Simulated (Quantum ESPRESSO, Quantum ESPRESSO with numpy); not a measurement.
# Strain and the band edges of MgO2, part 2 of 2

What does a small strain do to the gap and valleys of MgO2? The cell was relaxed beforehand at this level; its volume lies 3.6 % under that of the starting entry.

Quantum ESPRESSO 7.5; DFT PBEsol, scalar-relativistic, plane waves, PseudoDojo stringent norm-conserving pseudopotentials.

So far. Step 2 (Ground state): At this level the gap is 2.49 eV on the k-mesh of the self-consistent run, which can miss the band edges. Step 3 (Curvature at the band edges): The refined gap is 2.418 eV, 72 meV under the value on the ground-state mesh, which misses an extremum.

### 10. Ground state of the strained cell: along x, -1 %

The same strain reversed: the difference of the two runs gives the linear term.

The cell differs from the one that the last finished run ended in (a 3.917 → 3.905 Å, b 3.917 → 3.905 Å, γ 48.2 → 47.4°).

relax.in reads:

```
 &control
    calculation='relax',
    prefix='x',
    outdir='./tmp',
    pseudo_dir='./pseudo',
    tprnfor=.true.,
    tstress=.true.,
    forc_conv_thr=1.5d-04,
    etot_conv_thr=1.0d-06,
    nstep=40,
 /
 &system
    ibrav=0,
    nat=3,
    ntyp=2,
    ecutwfc=92.0,
    occupations='fixed',
    nbnd=13,
 /
 &electrons
    conv_thr=1.0d-10,
    mixing_beta=0.7,
    electron_maxstep=100,
 /
 &ions
 /
ATOMIC_SPECIES
 Mg     24.3050  Mg.upf
 O      15.9990  O.upf
CELL_PARAMETERS angstrom
     1.568549582    0.914750024    3.456714107
    -1.568549582    0.914750024    3.456714107
     0.000000000   -1.829500047    3.456714107
ATOMIC_POSITIONS crystal
 Mg     0.000000000   0.000000000   0.000000000
 O      0.429122485   0.429122485   0.429122485
 O      0.570877515   0.570877515   0.570877515
K_POINTS automatic
 9 9 9 0 0 0
```

On the command line:

```
OMP_NUM_THREADS=1 mpirun -n 4 pw.x -nk 4 -in relax.in > relax.out
```

The log of the run:

```text
[banner, memory and clock lines left out]
Program PWSCF v.7.5

     Message from routine setup:
     using ibrav=0 with symmetry is DISCOURAGED, use correct ibrav instead

     G-vector sticks info

     bravais-lattice index     =            0
     lattice parameter (alat)  =       7.3786  a.u.
     unit-cell volume          =     200.8223 (a.u.)^3
     number of atoms/cell      =            3
     number of atomic types    =            2
     number of electrons       =        22.00
[...]
bfgs converged in   7 scf cycles and   6 bfgs steps
     (criteria: energy <  1.0E-06 Ry, force <  1.5E-04 Ry/Bohr)

     End of BFGS Geometry Optimization

     Final energy             =    -184.6582610986 Ry

     File ./tmp/x.bfgs deleted, as requested
Begin final coordinates

ATOMIC_POSITIONS (crystal)
[...]
O                0.4278453321        0.4278453321        0.4320591080
O                0.5721546679        0.5721546679        0.5679408920
End final coordinates

     XML data file, charge density, pseudopotentials, collected wavefunctions
[key lines of the parts left out:]
!    total energy              =    -184.65826110 Ry
convergence has been achieved in   4 iterations
```

Run time: 2.7 min. Hardware: 4 MPI ranks of Arm Neoverse V2, shared host; peak memory 0.14 GiB.

The steps of the relaxation:

```tsv
step	energy less that of the first step (eV)	largest force (eV/Å)
1	0.0000	0.0817
2	-0.0002	0.0384
3	-0.0002	0.0367
4	-0.0003	0.0312
5	-0.0004	0.0187
6	-0.0004	0.0014
7	-0.0004	0.0003
```

Final coordinates:

```
Mg O
1.0
     1.56855    0.91475    3.45671
    -1.56855    0.91475    3.45671
     0.00000   -1.82950    3.45671
Mg O
1 2
Direct
  0.00000 0.00000 0.00000
  0.42785 0.42785 0.43206
  0.57215 0.57215 0.56794
```

First to last step the energy falls by 0.000 eV; the largest move, 0.008 Å, is that of O3 and 1 other atom alike.

### 11. Strained cell: along x, -1 %

bands.in reads:

```
 &control
  verbosity = 'high'
    calculation='bands',
    prefix='x',
    outdir='./tmp',
    pseudo_dir='./pseudo',
 /
 &system
  nbnd = 18
    ibrav=0,
    nat=3,
    ntyp=2,
    ecutwfc=92.0,
    occupations='fixed',
 /
 &electrons
  diago_full_acc = .true.
  diago_thr_init = 1.0d-9
    conv_thr=1.0d-10,
    mixing_beta=0.7,
    electron_maxstep=100,
 /
 ATOMIC_SPECIES
 Mg     24.3050  Mg.upf
 O      15.9990  O.upf
CELL_PARAMETERS angstrom
     1.568549582    0.914750024    3.456714107
    -1.568549582    0.914750024    3.456714107
     0.000000000   -1.829500047    3.456714107
ATOMIC_POSITIONS crystal
 Mg     0.000000000   0.000000000   0.000000000
 O      0.427845332   0.427845332   0.432059108
 O      0.572154668   0.572154668   0.567940892
K_POINTS crystal
 2
   0.500000000  0.500000000  0.500000000 1
   0.500000000  0.500000000  0.500000000 1
```

On the command line:

```
OMP_NUM_THREADS=1 mpirun -n 4 pw.x -nk 4 -in bands.in > bands.out
```

The log of the run:

```text
[banner, memory and clock lines left out]
Program PWSCF v.7.5

     Atomic positions and unit cell read from directory:
     ./tmp/x.save/

     Message from routine setup:
     using ibrav=0 with symmetry is DISCOURAGED, use correct ibrav instead

     Message from routine divide_et_impera:
     suboptimal parallelization: some nodes have no k-points

     G-vector sticks info

     bravais-lattice index     =            0
     lattice parameter (alat)  =       7.3786  a.u.
     unit-cell volume          =     200.8223 (a.u.)^3
     number of atoms/cell      =            3
[...]
Computing kpt #:     1  of     1 on this pool

     ethr =  1.00E-09,  avg # of iterations = 23.0

     End of band structure calculation

          k = 0.0000 0.0000 0.5648 (  2992 PWs)   bands (ev):

   -66.2341 -33.2287 -33.1938 -33.1925 -14.3178  -9.3974   1.6927   2.7932
     2.8246   6.8367   6.8968   9.2919  11.7804  16.5640  21.2269  21.3465
    23.9248  24.1638

          k = 0.0000 0.0000 0.5648 (  2992 PWs)   bands (ev):

   -66.2341 -33.2287 -33.1938 -33.1925 -14.3178  -9.3974   1.6927   2.7932
     2.8246   6.8367   6.8968   9.2919  11.7804  16.5640  21.2269  21.3465
    23.9248  24.1638

     XML data file, pseudopotentials, collected wavefunctions
```

Wall time 1.2 s (4 MPI ranks); peak memory 0.14 GiB; 4.3 s of CPU time.

From the highest filled level of the list; bands 1 to 11 are filled. Levels at the listed points:

```tsv
k1	k2	k3	band 9 (eV)	band 10 (eV)	band 11 (eV)	band 12 (eV)	band 13 (eV)	band 14 (eV)
0.5	0.5	0.5	-4.072	-0.0601	0	2.395	4.884	9.667
0.5	0.5	0.5	-4.072	-0.0601	0	2.395	4.884	9.667
```

### 12. Ground state of the strained cell: along z, +1 %

A stretch along z gives the potentials and stresses for that axis.

The cell differs from the one that the last finished run ended in (a 3.905 → 3.942 Å, b 3.905 → 3.942 Å, c 3.911 → 3.942 Å, α 47.7 → 47.4°, β 47.7 → 47.4°).

Changes to relax.in since step 10:

```diff
@@ -30,5 +30,5 @@
 CELL_PARAMETERS angstrom
-     1.568549582    0.914750024    3.456714107
-    -1.568549582    0.914750024    3.456714107
-     0.000000000   -1.829500047    3.456714107
+     1.584393517    0.914750024    3.491281248
+    -1.584393517    0.914750024    3.491281248
+     0.000000000   -1.829500047    3.491281248
 ATOMIC_POSITIONS crystal
```

On the command line:

```
OMP_NUM_THREADS=1 mpirun -n 4 pw.x -nk 4 -in relax.in > relax.out
```

The log of the run:

```text
[banner, memory and clock lines left out]
Program PWSCF v.7.5

     Message from routine setup:
     using ibrav=0 with symmetry is DISCOURAGED, use correct ibrav instead

     G-vector sticks info

     bravais-lattice index     =            0
     lattice parameter (alat)  =       7.4485  a.u.
     unit-cell volume          =     204.8793 (a.u.)^3
     number of atoms/cell      =            3
     number of atomic types    =            2
     number of electrons       =        22.00
[...]
bfgs converged in   3 scf cycles and   2 bfgs steps
     (criteria: energy <  1.0E-06 Ry, force <  1.5E-04 Ry/Bohr)

     End of BFGS Geometry Optimization

     Final energy             =    -184.6581463799 Ry

     File ./tmp/x.bfgs deleted, as requested
Begin final coordinates

ATOMIC_POSITIONS (crystal)
[...]
O                0.4296432072        0.4296432072        0.4296432072
O                0.5703567928        0.5703567928        0.5703567928
End final coordinates

     XML data file, charge density, pseudopotentials, collected wavefunctions
[key lines of the parts left out:]
!    total energy              =    -184.65814638 Ry
convergence has been achieved in   5 iterations
```

Run time: 32 s. Hardware: 4 MPI ranks; peak memory 0.14 GiB; 2.1 min of CPU time.

The relaxation ends 0.5 meV an atom lower, with a largest force of 1.9e-4 eV/Å.

### 13. Strained cell: along z, +1 %

Changes to bands.in since step 11:

```diff
@@ -26,9 +26,9 @@
 CELL_PARAMETERS angstrom
-     1.568549582    0.914750024    3.456714107
-    -1.568549582    0.914750024    3.456714107
-     0.000000000   -1.829500047    3.456714107
+     1.584393517    0.914750024    3.491281248
+    -1.584393517    0.914750024    3.491281248
+     0.000000000   -1.829500047    3.491281248
 ATOMIC_POSITIONS crystal
  Mg     0.000000000   0.000000000   0.000000000
- O      0.427845332   0.427845332   0.432059108
- O      0.572154668   0.572154668   0.567940892
+ O      0.429643207   0.429643207   0.429643207
+ O      0.570356793   0.570356793   0.570356793
 K_POINTS crystal
```

On the command line:

```
OMP_NUM_THREADS=1 mpirun -n 4 pw.x -nk 4 -in bands.in > bands.out
```

The log of the run:

```text
[banner, memory and clock lines left out]
Program PWSCF v.7.5

     Atomic positions and unit cell read from directory:
     ./tmp/x.save/

     Message from routine setup:
     using ibrav=0 with symmetry is DISCOURAGED, use correct ibrav instead

     Message from routine divide_et_impera:
     suboptimal parallelization: some nodes have no k-points

     G-vector sticks info

     bravais-lattice index     =            0
     lattice parameter (alat)  =       7.4485  a.u.
     unit-cell volume          =     204.8793 (a.u.)^3
     number of atoms/cell      =            3
[...]
Computing kpt #:     1  of     1 on this pool

     ethr =  1.00E-09,  avg # of iterations = 24.0

     End of band structure calculation

          k = 0.0000 0.0000 0.5645 (  3008 PWs)   bands (ev):

   -66.5464 -33.5330 -33.5030 -33.5030 -14.4419  -9.5591   1.4619   2.6521
     2.6521   6.6228   6.6228   8.9114  11.5451  16.0909  20.9540  20.9540
    23.6556  23.6556

          k = 0.0000 0.0000 0.5645 (  3008 PWs)   bands (ev):

   -66.5464 -33.5330 -33.5030 -33.5030 -14.4419  -9.5591   1.4619   2.6521
     2.6521   6.6228   6.6228   8.9114  11.5451  16.0909  20.9540  20.9540
    23.6556  23.6556

     XML data file, pseudopotentials, collected wavefunctions
```

It took 1.1 s on 4 MPI ranks; peak memory 0.14 GiB.

From the highest filled level of the list; bands 1 to 11 are filled. Levels at the listed points:

```tsv
k1	k2	k3	band 9 (eV)	band 10 (eV)	band 11 (eV)	band 12 (eV)	band 13 (eV)	band 14 (eV)
0.5	0.5	0.5	-3.971	0	0	2.289	4.922	9.468
0.5	0.5	0.5	-3.971	0	0	2.289	4.922	9.468
```

### 14. Ground state of the strained cell: along z, -1 %

The opposite sign, so that central differences cancel the even orders.

The cell differs from the one that the last finished run ended in (a 3.942 → 3.880 Å, b 3.942 → 3.880 Å, c 3.942 → 3.880 Å, α 47.4 → 48.2°, β 47.4 → 48.2°, γ 47.4 → 48.2°).

Changes to relax.in since step 12:

```diff
@@ -30,5 +30,5 @@
 CELL_PARAMETERS angstrom
-     1.584393517    0.914750024    3.491281248
-    -1.584393517    0.914750024    3.491281248
-     0.000000000   -1.829500047    3.491281248
+     1.584393517    0.914750024    3.422146966
+    -1.584393517    0.914750024    3.422146966
+     0.000000000   -1.829500047    3.422146966
 ATOMIC_POSITIONS crystal
```

On the command line:

```
OMP_NUM_THREADS=1 mpirun -n 4 pw.x -nk 4 -in relax.in > relax.out
```

The log of the run:

```text
[banner, memory and clock lines left out]
Program PWSCF v.7.5

     Message from routine setup:
     using ibrav=0 with symmetry is DISCOURAGED, use correct ibrav instead

     G-vector sticks info

     bravais-lattice index     =            0
     lattice parameter (alat)  =       7.3331  a.u.
     unit-cell volume          =     200.8223 (a.u.)^3
     number of atoms/cell      =            3
     number of atomic types    =            2
     number of electrons       =        22.00
[...]
bfgs converged in   4 scf cycles and   3 bfgs steps
     (criteria: energy <  1.0E-06 Ry, force <  1.5E-04 Ry/Bohr)

     End of BFGS Geometry Optimization

     Final energy             =    -184.6581347829 Ry

     File ./tmp/x.bfgs deleted, as requested
Begin final coordinates

ATOMIC_POSITIONS (crystal)
[...]
O                0.4285891406        0.4285891406        0.4285891406
O                0.5714108594        0.5714108594        0.5714108594
End final coordinates

     XML data file, charge density, pseudopotentials, collected wavefunctions
[key lines of the parts left out:]
!    total energy              =    -184.65813478 Ry
convergence has been achieved in   4 iterations
```

Elapsed: 40 s, on 4 MPI ranks; peak memory 0.14 GiB.

The relaxation ends 0.6 meV an atom lower, with a largest force of 1.3e-4 eV/Å.

### 15. Strained cell: along z, -1 %

Changes to bands.in since step 13:

```diff
@@ -26,9 +26,9 @@
 CELL_PARAMETERS angstrom
-     1.584393517    0.914750024    3.491281248
-    -1.584393517    0.914750024    3.491281248
-     0.000000000   -1.829500047    3.491281248
+     1.584393517    0.914750024    3.422146966
+    -1.584393517    0.914750024    3.422146966
+     0.000000000   -1.829500047    3.422146966
 ATOMIC_POSITIONS crystal
  Mg     0.000000000   0.000000000   0.000000000
- O      0.429643207   0.429643207   0.429643207
- O      0.570356793   0.570356793   0.570356793
+ O      0.428589141   0.428589141   0.428589141
+ O      0.571410859   0.571410859   0.571410859
 K_POINTS crystal
```

On the command line:

```
OMP_NUM_THREADS=1 mpirun -n 4 pw.x -nk 4 -in bands.in > bands.out
```

The log of the run:

```text
[banner, memory and clock lines left out]
Program PWSCF v.7.5

     Atomic positions and unit cell read from directory:
     ./tmp/x.save/

     Message from routine setup:
     using ibrav=0 with symmetry is DISCOURAGED, use correct ibrav instead

     Message from routine divide_et_impera:
     suboptimal parallelization: some nodes have no k-points

     G-vector sticks info

     bravais-lattice index     =            0
     lattice parameter (alat)  =       7.3331  a.u.
     unit-cell volume          =     200.8223 (a.u.)^3
     number of atoms/cell      =            3
[...]
Computing kpt #:     1  of     1 on this pool

     ethr =  1.00E-09,  avg # of iterations = 24.0

     End of band structure calculation

          k = 0.0000 0.0000 0.5670 (  2966 PWs)   bands (ev):

   -66.2165 -33.2183 -33.1725 -33.1725 -14.3029  -9.3758   1.7633   2.7659
     2.7659   6.8841   6.8841   9.4308  11.6864  16.6538  21.1255  21.1255
    24.0732  24.0732

          k = 0.0000 0.0000 0.5670 (  2966 PWs)   bands (ev):

   -66.2165 -33.2183 -33.1725 -33.1725 -14.3029  -9.3758   1.7633   2.7659
     2.7659   6.8841   6.8841   9.4308  11.6864  16.6538  21.1255  21.1255
    24.0732  24.0732

     XML data file, pseudopotentials, collected wavefunctions
```

Elapsed: 1.1 s, on 4 MPI ranks; peak memory 0.14 GiB.

From the highest filled level of the list; bands 1 to 11 are filled. Levels at the listed points:

```tsv
k1	k2	k3	band 9 (eV)	band 10 (eV)	band 11 (eV)	band 12 (eV)	band 13 (eV)	band 14 (eV)
0.5	0.5	0.5	-4.118	0	0	2.547	4.802	9.77
0.5	0.5	0.5	-4.118	0	0	2.547	4.802	9.77
```

### 16. Deformation potentials

Levels of different cells share no zero. Differences between bands need none; single edges are taken against the potential at the nuclei and a deep semicore band.

This step: DFT PBEsol, scalar-relativistic, plane waves, PseudoDojo stringent norm-conserving pseudopotentials (Quantum ESPRESSO with numpy post-processing).

This step gave:

| Property | Result |
| --- | --- |
| modulus for uniform scaling (Voigt) | 134.7 GPa |
| conduction volume potential | -1.475 eV, from the deepest semicore band |
| valence volume potential | 3.327 eV, from the deepest semicore band |
| longitudinal constants | 191.8, 191.8, 374 GPa, along x, y and z of the run's Cartesian frame, ions relaxed |
| effective acoustic potentials | 6.93, 3.92 eV, electrons and holes, as the scattering model takes them: the volume part, with a shear part where a uniaxial potential or b and d were obtained; below cubic symmetry the r.m.s. over the strain directions that were run, each counted once |
| bulk modulus | 127.8 GPa |
| volume deformation potential of the gap | -4.802 eV, dE_gap/dlnV |
| pressure coefficient of the gap | 24.9 meV/GPa |

Central differences at +-0.01; hydro per unit volume strain; mean over a degenerate set; potential at the nuclei: smooth potential under a Gaussian of 0.2 Å, mean over atoms; neither reference gives absolute potentials. Deformation, by row:

```tsv
strain	band	point	kx (Å⁻¹)	ky (Å⁻¹)	kz (Å⁻¹)	dE/d(strain), from the electrostatic potential at the nuclei (eV)	the same from the deepest semicore band (eV)	lowest branch less the mean (eV)	highest branch less the mean (eV)
hydro	conduction	T	0	0	-0.909	-4.293	-1.475	-	-
hydro	valence	T	0	0	-0.909	0.508	3.327	0	0
xx	conduction	T	0	0	-0.909	-0.526	2.5	-	-
xx	valence	T	0	0	-0.909	0.241	3.266	-2.874	2.874
zz	conduction	T	0	0	-0.909	-11.88	-9.471	-	-
zz	valence	T	0	0	-0.909	1.023	3.428	0	0
```

One per cent more volume, by uniform scaling, moves the gap of 2.42 eV by -48 meV.

### 17. Summary of results

| Property | Result |
| --- | --- |
| modulus for uniform scaling (Voigt) | 134.7 GPa |
| conduction volume potential | -1.475 eV, from the deepest semicore band |
| valence volume potential | 3.327 eV, from the deepest semicore band |
| longitudinal constants | 191.8, 191.8, 374 GPa, along x, y and z of the run's Cartesian frame, ions relaxed |
| effective acoustic potentials | 6.93, 3.92 eV, electrons and holes, as the scattering model takes them: the volume part, with a shear part where a uniaxial potential or b and d were obtained; below cubic symmetry the r.m.s. over the strain directions that were run, each counted once |
| bulk modulus | 127.8 GPa |
| volume deformation potential of the gap | -4.802 eV, dE_gap/dlnV |
| pressure coefficient of the gap | 24.9 meV/GPa |

What this shows: The gap changes by -4.80 eV per unit of uniform volume strain, and by 25 meV per GPa of hydrostatic pressure. Uniform shrinking of the cell opens the gap. Pressure strains the axes unevenly, so the pressure coefficient follows from the strain along each axis and is not the volume potential over the bulk modulus. Differences between bands need no reference. Shifts of a single edge depend on the reference, and neither one used here is absolute. Below cubic symmetry pressure strains the axes unequally, so the pressure coefficient is built from the potentials along the axes and differs from −a/B.

[Launcher and loader lines and one remark on files are left out of these logs.]

[Logs are printed without paths, hosts, clocks, repeated set-up lines and the standing remarks that a program may print on its own settings, such as how far it seeks lower states.]

[Hosts, paths, dates, database ids (printed as entryN), source tags and the programs' standing remarks are cut or masked in the printed files.]
